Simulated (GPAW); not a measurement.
# P K ELNES/XANES of LiPF6 (R-3) from DFT, part 2 of 2

Aim: the near-edge shape at the P K edge of LiPF6 (R-3), and what the core hole does to it.

GPAW 26.7.0; X-ray absorption from dipole matrix elements to empty bands, plane-wave PAW LDA.

So far. Step 5 (Spectrum with FCH, P atom 1): The hole costs E(hole) − E(ground) = 2150.77 eV, and the lowest empty level of the hole cell on the spectrum's mesh lies at 4.36 eV, which puts the zero at 2155.13 eV. One term is added: -15.84 eV, since the hole is spin-paired here and a spin-polarised one costs that much less in the free atom (computed apart). The photon energy is then 2139.29 eV.

### 7. Spectrum with FCH, P atom 1

A test of how far the result depends on this setting.

Changed against the first core-hole run: broadening from Gaussian full width 0.9 eV up to 4 eV, rising linearly to 3.5 eV at 25 eV to Gaussian full width 0.5 eV up to 4 eV, rising linearly to 1.5 eV at 25 eV.

xas.py reads:

```python
import numpy as np
from ase import Atoms
from ase.parallel import parprint, paropen
from gpaw import GPAW, PW, FermiDirac, Mixer, MixerDif, setup_paths
from gpaw.test import gen
setup_paths.insert(0, '.')
gen('P', name='fch1s', xcname='LDA', corehole=(1, 0, 1), write_xml=True)
from gpaw.mpi import world
world.barrier()

atoms = Atoms('PF6Li',
    cell=[[4.80252604, 0, 0],
     [-2.40126302, -4.15910955, 0],
     [0, 2.7727397, -4.15377473]],
    scaled_positions=[[0, 0, 0],
     [0.8830614, 0.55697711, 0.77560891],
     [0.67391571, 0.89254751, 0.77560891],
     [0.2186318, 0.1016932, 0.77560891],
     [0.32608429, 0.10745249, 0.22439109],
     [0.7813682, 0.8983068, 0.22439109],
     [0.1169386, 0.44302289, 0.22439109],
     [0.5, 0, 0.5]],
    pbc=True)
atoms.calc = calc = GPAW(legacy_gpaw=True, mode=PW(500, force_complex_dtype=True), xc='LDA', setups={0: 'fch1s'},
    kpts={'size': (5, 5, 5), 'gamma': True}, occupations=FermiDirac(0.02),
    charge=0, mixer=Mixer(0.1, 5, 50), maxiter=150,
    convergence={'density': 0.0001, 'eigenstates': 1e-6}, txt='scf.txt')
energy = atoms.get_potential_energy() + calc.get_reference_energy()
ef = calc.get_fermi_level()
out = dict(energy=energy, fermi=ef, forces=atoms.get_forces().tolist())
parprint(f'all-electron energy {energy:.4f} eV, Fermi level {ef:.4f} eV')
ev = np.array([[calc.get_eigenvalues(k, s) for k in range(len(calc.get_ibz_k_points()))] for s in range(calc.get_number_of_spins())])
out['homo'], out['lumo'], out['counts'] = ev[ev < ef].max(), ev[ev > ef].min(), sorted(set((ev < ef).sum((0, 2)).tolist()))
out['filled'] = (ev[:, 0] < ef).sum(1).tolist()

from ase.units import Ha
from gpaw.xas import dipole_matrix_elements
nb = int(calc.get_number_of_electrons() / 2) + 53
top, nb = nb, nb + 8 + nb // 12
nscf = calc.fixed_density(kpts={'size': (7, 7, 7), 'gamma': True}, nbands=nb,
    convergence={'bands': top, 'eigenstates': 5e-3}, maxiter=60, txt='nscf.txt')
cell = atoms.cell.array
ops = [cell.T @ U.T @ np.linalg.inv(cell.T) for U in nscf.wfs.kd.symmetry.op_scc]
filled = [24]  # bands filled in the ground state, by spin
E = np.arange(-6, 34, 0.1)
fwhm = np.interp(E, [4, 25], [0.5, 1.5])
Y, X, zero, highest = 0, 0, 1e9, 1e9
for spin in range(nscf.get_number_of_spins()):
    wfs = nscf.wfs
    mine = wfs.bd.get_slice()  # this rank's bands
    A = dipole_matrix_elements(wfs.setups[0])
    eps = np.zeros((wfs.kd.nibzkpts, nb))
    d = np.zeros((3, A.shape[1], wfs.kd.nibzkpts, nb), complex)
    for kpt in wfs.kpt_u:
        if kpt.s == spin and 0 in kpt.P_ani:
            eps[kpt.k, mine] = kpt.eps_n * Ha
            d[:, :, kpt.k, mine] = (kpt.weight * wfs.nspins / 2) ** 0.5 * np.inner(A, kpt.P_ani[0])
    world.sum(eps)
    world.sum(d)
    T = np.einsum('amkn,bmkn->abkn', d, d.conj()).real
    T = sum(np.einsum('ai,ijkn,bj->abkn', R, T, R) for R in ops) / len(ops)
    empty = np.ones_like(eps, bool) & (np.arange(nb) >= filled[spin])
    zero, highest = min(zero, eps[empty].min()), min(highest, eps[:, top - 1].min())
    lines = [(eps, T, empty)] if spin == 0 else lines + [(eps, T, empty)]
for eps, T, empty in lines:
    f = np.einsum('aakn->akn', T).reshape(3, -1)
    x = eps.ravel() - zero
    w = np.interp(x, E, fwhm) / 2.35482
    g = np.exp(-0.5 * ((E[:, None] - x) / w) ** 2) / (w * (2 * np.pi) ** 0.5)
    Y = Y + (f * empty.ravel()) @ g.T
    X = X + (f * ~empty.ravel()) @ g.T
out.update(E=E.round(2).tolist(), xas=Y.tolist(), xes=X.tolist(), zero=zero, valid=highest - zero, nk=len(eps), nb=nb)
for i in range(0, len(E), 10):
    parprint(f'{E[i]:7.2f}', *(f'{v:10.3e}' for v in Y[:, i]))
import json
with paropen('out.json', 'w') as f:
    json.dump(out, f)
```

The run is started by

```
$ OMP_NUM_THREADS=1 mpirun -n 4 gpaw python xas.py
```

The job ended after 58 s (4 MPI ranks of AMD EPYC 9R14 (Zen 4), shared host; peak memory 0.49 GiB).

| E (eV) | first run | this run |
| --- | --- | --- |
| -2.0 | 0.00 | 0.00 |
| -1.0 | 0.00 | 0.00 |
| 0.0 | 0.00 | 0.00 |
| 1.0 | 0.00 | 0.00 |
| 2.0 | 0.00 | 0.00 |
| 3.0 | 0.03 | 0.00 |
| 4.0 | 6.50 | 3.72 |
| 5.0 | 9.55 | 9.91 |
| 6.0 | 0.30 | 0.11 |
| 7.0 | 0.30 | 0.30 |
| 8.0 | 0.36 | 0.44 |
| 9.0 | 0.32 | 0.22 |
| 10.0 | 0.41 | 0.51 |
| 11.0 | 0.29 | 0.29 |
| 12.0 | 0.12 | 0.07 |
| 13.0 | 0.09 | 0.05 |
| 14.0 | 0.14 | 0.15 |
| 15.0 | 0.19 | 0.21 |
| 16.0 | 0.20 | 0.20 |
| 17.0 | 0.22 | 0.20 |
| 18.0 | 0.25 | 0.29 |
| 19.0 | 0.23 | 0.27 |
| 20.0 | 0.20 | 0.14 |
| 21.0 | 0.19 | 0.17 |
| 22.0 | 0.22 | 0.22 |
| 23.0 | 0.25 | 0.25 |
| 24.0 | 0.28 | 0.24 |
| 25.0 | 0.32 | 0.35 |
| 26.0 | 0.37 | 0.38 |
| 27.0 | 0.42 | 0.38 |
| 28.0 | 0.45 | 0.52 |
| 29.0 | 0.45 | 0.52 |
| 30.0 | 0.40 | 0.40 |
| 31.0 | 0.34 | 0.30 |
| 32.0 | 0.31 | 0.28 |

Against the first run the r.m.s. difference is 35 %. The highest intensity below 16 eV goes from 4.6 eV (13.94) to 4.6 eV (19.61).

The photon energy of the zero moves by +0.00 eV.

### 8. With and without the hole

Both curves are counted from their own zero, so only the shift of weight within the empty states shows.

| E (eV) | no hole | FCH |
| --- | --- | --- |
| -2.0 | 0.00 | 0.00 |
| -1.0 | 0.00 | 0.00 |
| 0.0 | 0.00 | 0.00 |
| 1.0 | 0.01 | 0.00 |
| 2.0 | 0.00 | 0.00 |
| 3.0 | 0.08 | 0.03 |
| 4.0 | 1.11 | 6.50 |
| 5.0 | 3.70 | 9.55 |
| 6.0 | 4.15 | 0.30 |
| 7.0 | 3.09 | 0.30 |
| 8.0 | 2.55 | 0.36 |
| 9.0 | 1.72 | 0.32 |
| 10.0 | 0.49 | 0.41 |
| 11.0 | 0.26 | 0.29 |
| 12.0 | 0.32 | 0.12 |
| 13.0 | 0.37 | 0.09 |
| 14.0 | 0.37 | 0.14 |
| 15.0 | 0.38 | 0.19 |
| 16.0 | 0.39 | 0.20 |
| 17.0 | 0.32 | 0.22 |
| 18.0 | 0.26 | 0.25 |
| 19.0 | 0.26 | 0.23 |
| 20.0 | 0.28 | 0.20 |
| 21.0 | 0.30 | 0.19 |
| 22.0 | 0.33 | 0.22 |
| 23.0 | 0.36 | 0.25 |
| 24.0 | 0.41 | 0.28 |
| 25.0 | 0.47 | 0.32 |
| 26.0 | 0.52 | 0.37 |
| 27.0 | 0.53 | 0.42 |
| 28.0 | 0.48 | 0.45 |
| 29.0 | 0.42 | 0.45 |
| 30.0 | 0.39 | 0.40 |

With each curve scaled to its own mean, the area from −2 to 6 eV with the hole is 16.6 against 7.0, and the centre of weight from −1 to 20 eV moves by -2.0 eV: the hole pulls the absorber's empty states down.

### 9. Results

```
absorber and edge                               : P K, atom 1 of the ground-state input (counted from 1)
surroundings                                    : 6 F at 1.62 Å (octahedral, site symmetry -3)
highest intensity below 16 eV                   : 4.6 eV above the zero, height 13.94
photon energy of the zero, with the added terms : 2139.3 eV (raw 2155.1 eV; LDA puts this hole about 8 eV below PBE, itself good to a few eV)
```

What this shows: The P K edge of atom 1, with 6 F at 1.62 Å (octahedral, site symmetry -3), has its highest intensity of the first 16 eV at 4.6 eV above the zero, near 2144 eV in photon energy (LDA puts this hole about 8 eV below PBE, itself good to a few eV), 13.9 times the mean level of the first 20 eV (Gaussian full width 0.9 eV up to 4 eV, rising linearly to 3.5 eV at 25 eV). With each curve scaled to its own mean, the area from −2 to 6 eV with the hole is 16.6 against 7.0, and the centre of weight from −1 to 20 eV moves by -2.0 eV: the hole pulls the absorber's empty states down. The neutral-cell energy lies +0.9 eV from the charged-cell zero, a gap made of the charged-cell error and of where the added electron settles. Changing the broadening from Gaussian full width 0.9 eV up to 4 eV, rising linearly to 3.5 eV at 25 eV to Gaussian full width 0.5 eV up to 4 eV, rising linearly to 1.5 eV at 25 eV alters the shape by 35 % r.m.s., so the choice matters here. At the P K edge of atom 1 polarisation matters most near 4.8 eV, where the curves differ by 1.0 on this scale. The holes are only 4.8 Å apart, so the shape is probably not converged with cell size; no larger cell was run here. The mesh is coarse (0.26 Å⁻¹ between points), so small maxima may be mesh ripples. The structure is a computed Materials Project entry and may be a hypothetical form.

[Logs are printed without paths, hosts, clocks, repeated set-up lines and the standing remarks that a program may print on its own settings, such as how far it seeks lower states.]

[Hosts, paths, dates, database ids (printed as entryN), source tags and the programs' standing remarks are cut or masked in the printed files.]

[Lists of maxima count a maximum above −3 eV only where it reaches 4 % of the highest in the window and stands out from its surroundings by 2 % of it (1.5 % where it reaches 55 %); shoulders and weaker maxima are passed over, and of the rest the first, up to two pre-edge ones and the few strongest are named.]
